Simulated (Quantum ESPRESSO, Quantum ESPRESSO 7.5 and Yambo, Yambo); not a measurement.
**SiC (P6_3mc): G0W0 on several meshes in Yambo**

Wanted: mesh dependence of G0W0 for SiC (P6_3mc).

Calculated with Quantum ESPRESSO 7.5 and Yambo 5.3.0; PBE and many-body steps on it, plane waves.

This is a report of a sequence of runs, with most program output left out.

## 1. The structure

The structure is hexagonal, space group P6_3mc (No. 186). Conventional cell: a = 3.076 Å, b = 3.076 Å, c = 10.071 Å, α = 90.00°, β = 90.00°, γ = 120.00°. Nearest to Si lie 4 C at 1.88 to 1.89 Å. Nearest to C lie 4 Si at 1.88 to 1.89 Å. Nearest to C lie 4 Si at 1.88 to 1.89 Å. Farther neighbours are not listed.

The cell and positions are those that the Materials Project relaxed with its own functionals (PBE, PBE+U or r2SCAN), kept fixed.

## 2. Empty states on the mesh, 3×3×2 mesh, 545 bands

This step: Quantum ESPRESSO 7.5; DFT, PBE, plane waves, norm-conserving pseudopotentials.

The sums over transitions need many empty states on a uniform mesh; this step solves for them.

Input file pw.in:

```
&control
  calculation = 'nscf'
  prefix = 'x'
  outdir = 'o'
  pseudo_dir = 'pseudo'
/
&system
  ibrav = 0
  nat = 8
  ntyp = 2
  ecutwfc = 74.0
  nbnd = 545
  force_symmorphic = .true.
/
&electrons
  conv_thr = 1e-9
  electron_maxstep = 80
  diago_full_acc = .true.
  diago_thr_init = 5e-6
/
ATOMIC_SPECIES
  Si 28.085 Si.upf
  C 12.011 C.upf
CELL_PARAMETERS angstrom
  3.0756941497 -0.0000000000 0.0000000000
  -1.5378470748 2.6636292679 0.0000000000
  0.0000000000 0.0000000000 10.0706464800
ATOMIC_POSITIONS crystal
  Si 0.6666666667 0.3333333333 0.9378419800
  Si 0.3333333333 0.6666666667 0.4378419800
  Si 0.0000000000 0.0000000000 0.6878943800
  Si 0.0000000000 0.0000000000 0.1878943800
  C 0.6666666667 0.3333333333 0.7498025900
  C 0.3333333333 0.6666666667 0.2498025900
  C 0.0000000000 0.0000000000 0.5004600500
  C 0.0000000000 0.0000000000 0.0004600500
K_POINTS automatic
  3 3 2 0 0 0
```

On the command line:

```
$ OMP_NUM_THREADS=1 mpirun -n 4 pw.x -nk 4 -in pw.in > pw.out
```

Run time: 3.2 min. Hardware: 4 MPI ranks of Arm Neoverse N1, shared host; peak memory 1.4 GiB.

Numbers from this step:

```yaml
gap: 3.011 eV
k_of_the_valence_top: 0, 0, 0
k_of_the_conduction_bottom: 0, 0.3333, 0
least_direct_gap: 3.856 eV
k_points_computed: 6
lowest_point_of_the_top_converged_band_above_the_valence_top: 181.2726 eV
```

On this mesh the gap is 3.011 eV.

The density comes from a self-consistent run that is not shown.

## 3. Conversion and set-up

This step: Yambo 5.3.0; conversion and set-up on PBE, plane waves, norm-conserving pseudopotentials.

The states are converted to the many-body program's format and the q mesh is built.

On the command line:

```
$ (cd o/x.save; p2y > p2y.log; mv SAVE ../..); yambo > setup.log
```

## 4. 3×3×2

G0W0 replaces the xc potential by the self-energy, built once from these orbitals. Only a window of levels is corrected, while the sums run over the empty bands that the input names.

This step: G0W0 on PBE, plane waves, norm-conserving pseudopotentials.

Input file gw2.in:

```
HF_and_locXC
gw0
dyson
ppa
em1d
rim_cut
RandQpts= 1000000
RandGvec= 1 RL
EXXRLvcs= 74 Ry
VXCRLvcs= 296 Ry
Chimod= "HARTREE"
% BndsRnXp
 1 | 232 |
%
NGsBlkXp= 10.5 Ry
% LongDrXp
 1 | 1 | 1 |
%
% GbndRnge
 1 | 232 |
%
DysSolver= "n"
ExtendOut
PPAPntXp= 27.21138 eV
% QPkrange
 1 | 1 | 15 | 18 |
 3 | 3 | 15 | 18 |
%
```

On the command line:

```
$ OMP_NUM_THREADS=1 mpirun -n 4 yambo -F gw2.in -J gw2 -C gw2 > gw2.log
```

Numbers from this step:

* G0W0 gap on the points computed: 3.769 eV
* starting gap on the mesh: 3.011 eV
* k of the valence top: 0, 0, 0
* k of the conduction bottom: 0, 0.3333, 0
* least direct G0W0 gap on the computed points: 4.725 eV
* Z at the valence top: 0.7925
* Z at the conduction bottom: 0.8149

The gap on the mesh goes from 3.01 eV to 3.77 eV, a correction of +0.76 eV.

## 5. Empty states on the mesh, 3×3×1 mesh, 232 bands

This step: Quantum ESPRESSO 7.5; DFT, PBE, plane waves, norm-conserving pseudopotentials.

Changes to pw.in since step 2:

```diff
@@ -11,3 +11,3 @@
   ecutwfc = 74.0
-  nbnd = 545
+  nbnd = 232
   force_symmorphic = .true.
@@ -37,2 +37,2 @@
 K_POINTS automatic
-  3 3 2 0 0 0
+  3 3 1 0 0 0
```

On the command line:

```
$ OMP_NUM_THREADS=1 mpirun -n 4 pw.x -nk 4 -in pw.in > pw.out
```

Wall time 24 s (4 MPI ranks); peak memory 0.58 GiB; 95 s of CPU time.

Numbers from this step:

```
gap                                                           : 3.011 eV
k of the valence top                                          : 0, 0, 0
k of the conduction bottom                                    : 0, 0.3333, 0
least direct gap                                              : 3.856 eV
k points computed                                             : 3
lowest point of the top converged band, above the valence top : 95.5809 eV
```

On this mesh the gap is 3.011 eV.

## 6. Conversion and set-up

This step: Yambo 5.3.0; conversion and set-up on PBE, plane waves, norm-conserving pseudopotentials.

On the command line:

```
$ (cd o/x.save; p2y > p2y.log; mv SAVE ../..); yambo > setup.log
```

## 7. 3×3×1

This step: G0W0 on PBE, plane waves, norm-conserving pseudopotentials.

gw11.in, as its differences from gw2.in of step 4:

```diff
@@ -26,3 +26,3 @@
  1 | 1 | 15 | 18 |
- 3 | 3 | 15 | 18 |
+ 2 | 2 | 15 | 18 |
 %
```

On the command line:

```
$ OMP_NUM_THREADS=1 mpirun -n 4 yambo -F gw11.in -J gw11 -C gw11 > gw11.log
```

This step gave:

| Property | Result |
| --- | --- |
| G0W0 gap on the points computed | 3.675 eV |
| starting gap on the mesh | 3.011 eV |
| k of the valence top | 0, 0, 0 |
| k of the conduction bottom | 0, 0.3333, 0 |
| least direct G0W0 gap on the computed points | 4.634 eV |
| Z at the valence top | 0.7994 |
| Z at the conduction bottom | 0.8221 |

Against G0W0 in Yambo (3×3×2 mesh, 232 bands, screening to 142.9 eV, Godby-Needs plasmon pole), the gap moves by −0.094 eV.

## 8. Empty states on the mesh, 6×6×2 mesh, 232 bands

This step: Quantum ESPRESSO 7.5; DFT, PBE, plane waves, norm-conserving pseudopotentials.

Changes to pw.in since step 5:

```diff
@@ -37,2 +37,2 @@
 K_POINTS automatic
-  3 3 1 0 0 0
+  6 6 2 0 0 0
```

On the command line:

```
$ OMP_NUM_THREADS=1 mpirun -n 4 pw.x -nk 4 -in pw.in > pw.out
```

Elapsed: 93 s, on 4 MPI ranks; peak memory 0.71 GiB.

This step gave:

```yaml
gap: 2.228 eV
k_of_the_valence_top: 0, 0, 0
k_of_the_conduction_bottom: 0, -0.5, 0
least_direct_gap: 3.353 eV
k_points_computed: 14
lowest_point_of_the_top_converged_band_above_the_valence_top: 95.4477 eV
```

On this mesh the gap is 2.228 eV.

## 9. Conversion and set-up

This step: Yambo 5.3.0; conversion and set-up on PBE, plane waves, norm-conserving pseudopotentials.

On the command line:

```
$ (cd o/x.save; p2y > p2y.log; mv SAVE ../..); yambo > setup.log
```

## 10. 6×6×2

This step: G0W0 on PBE, plane waves, norm-conserving pseudopotentials.

gw12.in, as its differences from gw11.in of step 7:

```diff
@@ -26,3 +26,3 @@
  1 | 1 | 15 | 18 |
- 2 | 2 | 15 | 18 |
+ 7 | 7 | 15 | 18 |
 %
```

On the command line:

```
$ OMP_NUM_THREADS=1 mpirun -n 4 yambo -F gw12.in -J gw12 -C gw12 > gw12.log
```

This step gave:

```yaml
g0w0_gap_on_the_points_computed: 2.892 eV
starting_gap_on_the_mesh: 2.228 eV
k_of_the_valence_top: 0, 0, 0
k_of_the_conduction_bottom: 0, -0.5, 0
least_direct_g0w0_gap_on_the_computed_points: 4.171 eV
```

Against G0W0 in Yambo (3×3×2 mesh, 232 bands, screening to 142.9 eV, Godby-Needs plasmon pole), the gap moves by −0.876 eV.

## 11. Side by side

```csv
run,mesh,bands,screening cutoff (eV),DFT gap (eV),gap on the mesh (eV),direct (eV)
3×3×2,3×3×2,232,142.9,3.011,3.769,4.725
3×3×1,3×3×1,232,142.9,3.011,3.675,4.634
6×6×2,6×6×2,232,142.9,2.228,2.892,4.171
```

## 12. Results

```json
{"3×3×2": "3.769 eV", "3×3×1": "3.675 eV", "6×6×2": "2.892 eV", "known limits": "not at the basis limit; coarse k mesh"}
```

What this shows: 3×3×1: −0.094 eV against 3×3×2. 6×6×2: −0.876 eV against 3×3×2, −0.783 eV of it in the start. Bands and cutoff are finite, so the gap is not at the basis limit. The miss can reach some tenths of an eV and take either sign; the mesh is an error of its own. In the G0W0 runs levels were corrected at 2 k points alone, so a gap called «on the mesh» is the least over those, and an edge elsewhere would be missed. A denser mesh or path gives a starting gap of 2.23 eV: the GW mesh misses a band edge, so its gaps are not the fundamental one. The 3×3×2 mesh is coarse for this cell, which bears on the long-range parts of exchange and screening.

[Paths, hosts, dates, memory and timing lines, banners, echoed tables and standing remarks are left out of the program output.]

[Logs are printed without paths, hosts, clocks, repeated set-up lines and the standing remarks that a program may print on its own settings, such as how far it seeks lower states.]

[Runs of the session that timed out or met a known fault of the program may be left out.]

[Hosts, paths, dates, database ids (printed as entryN), source tags and the programs' standing remarks are cut or masked in the printed files.]
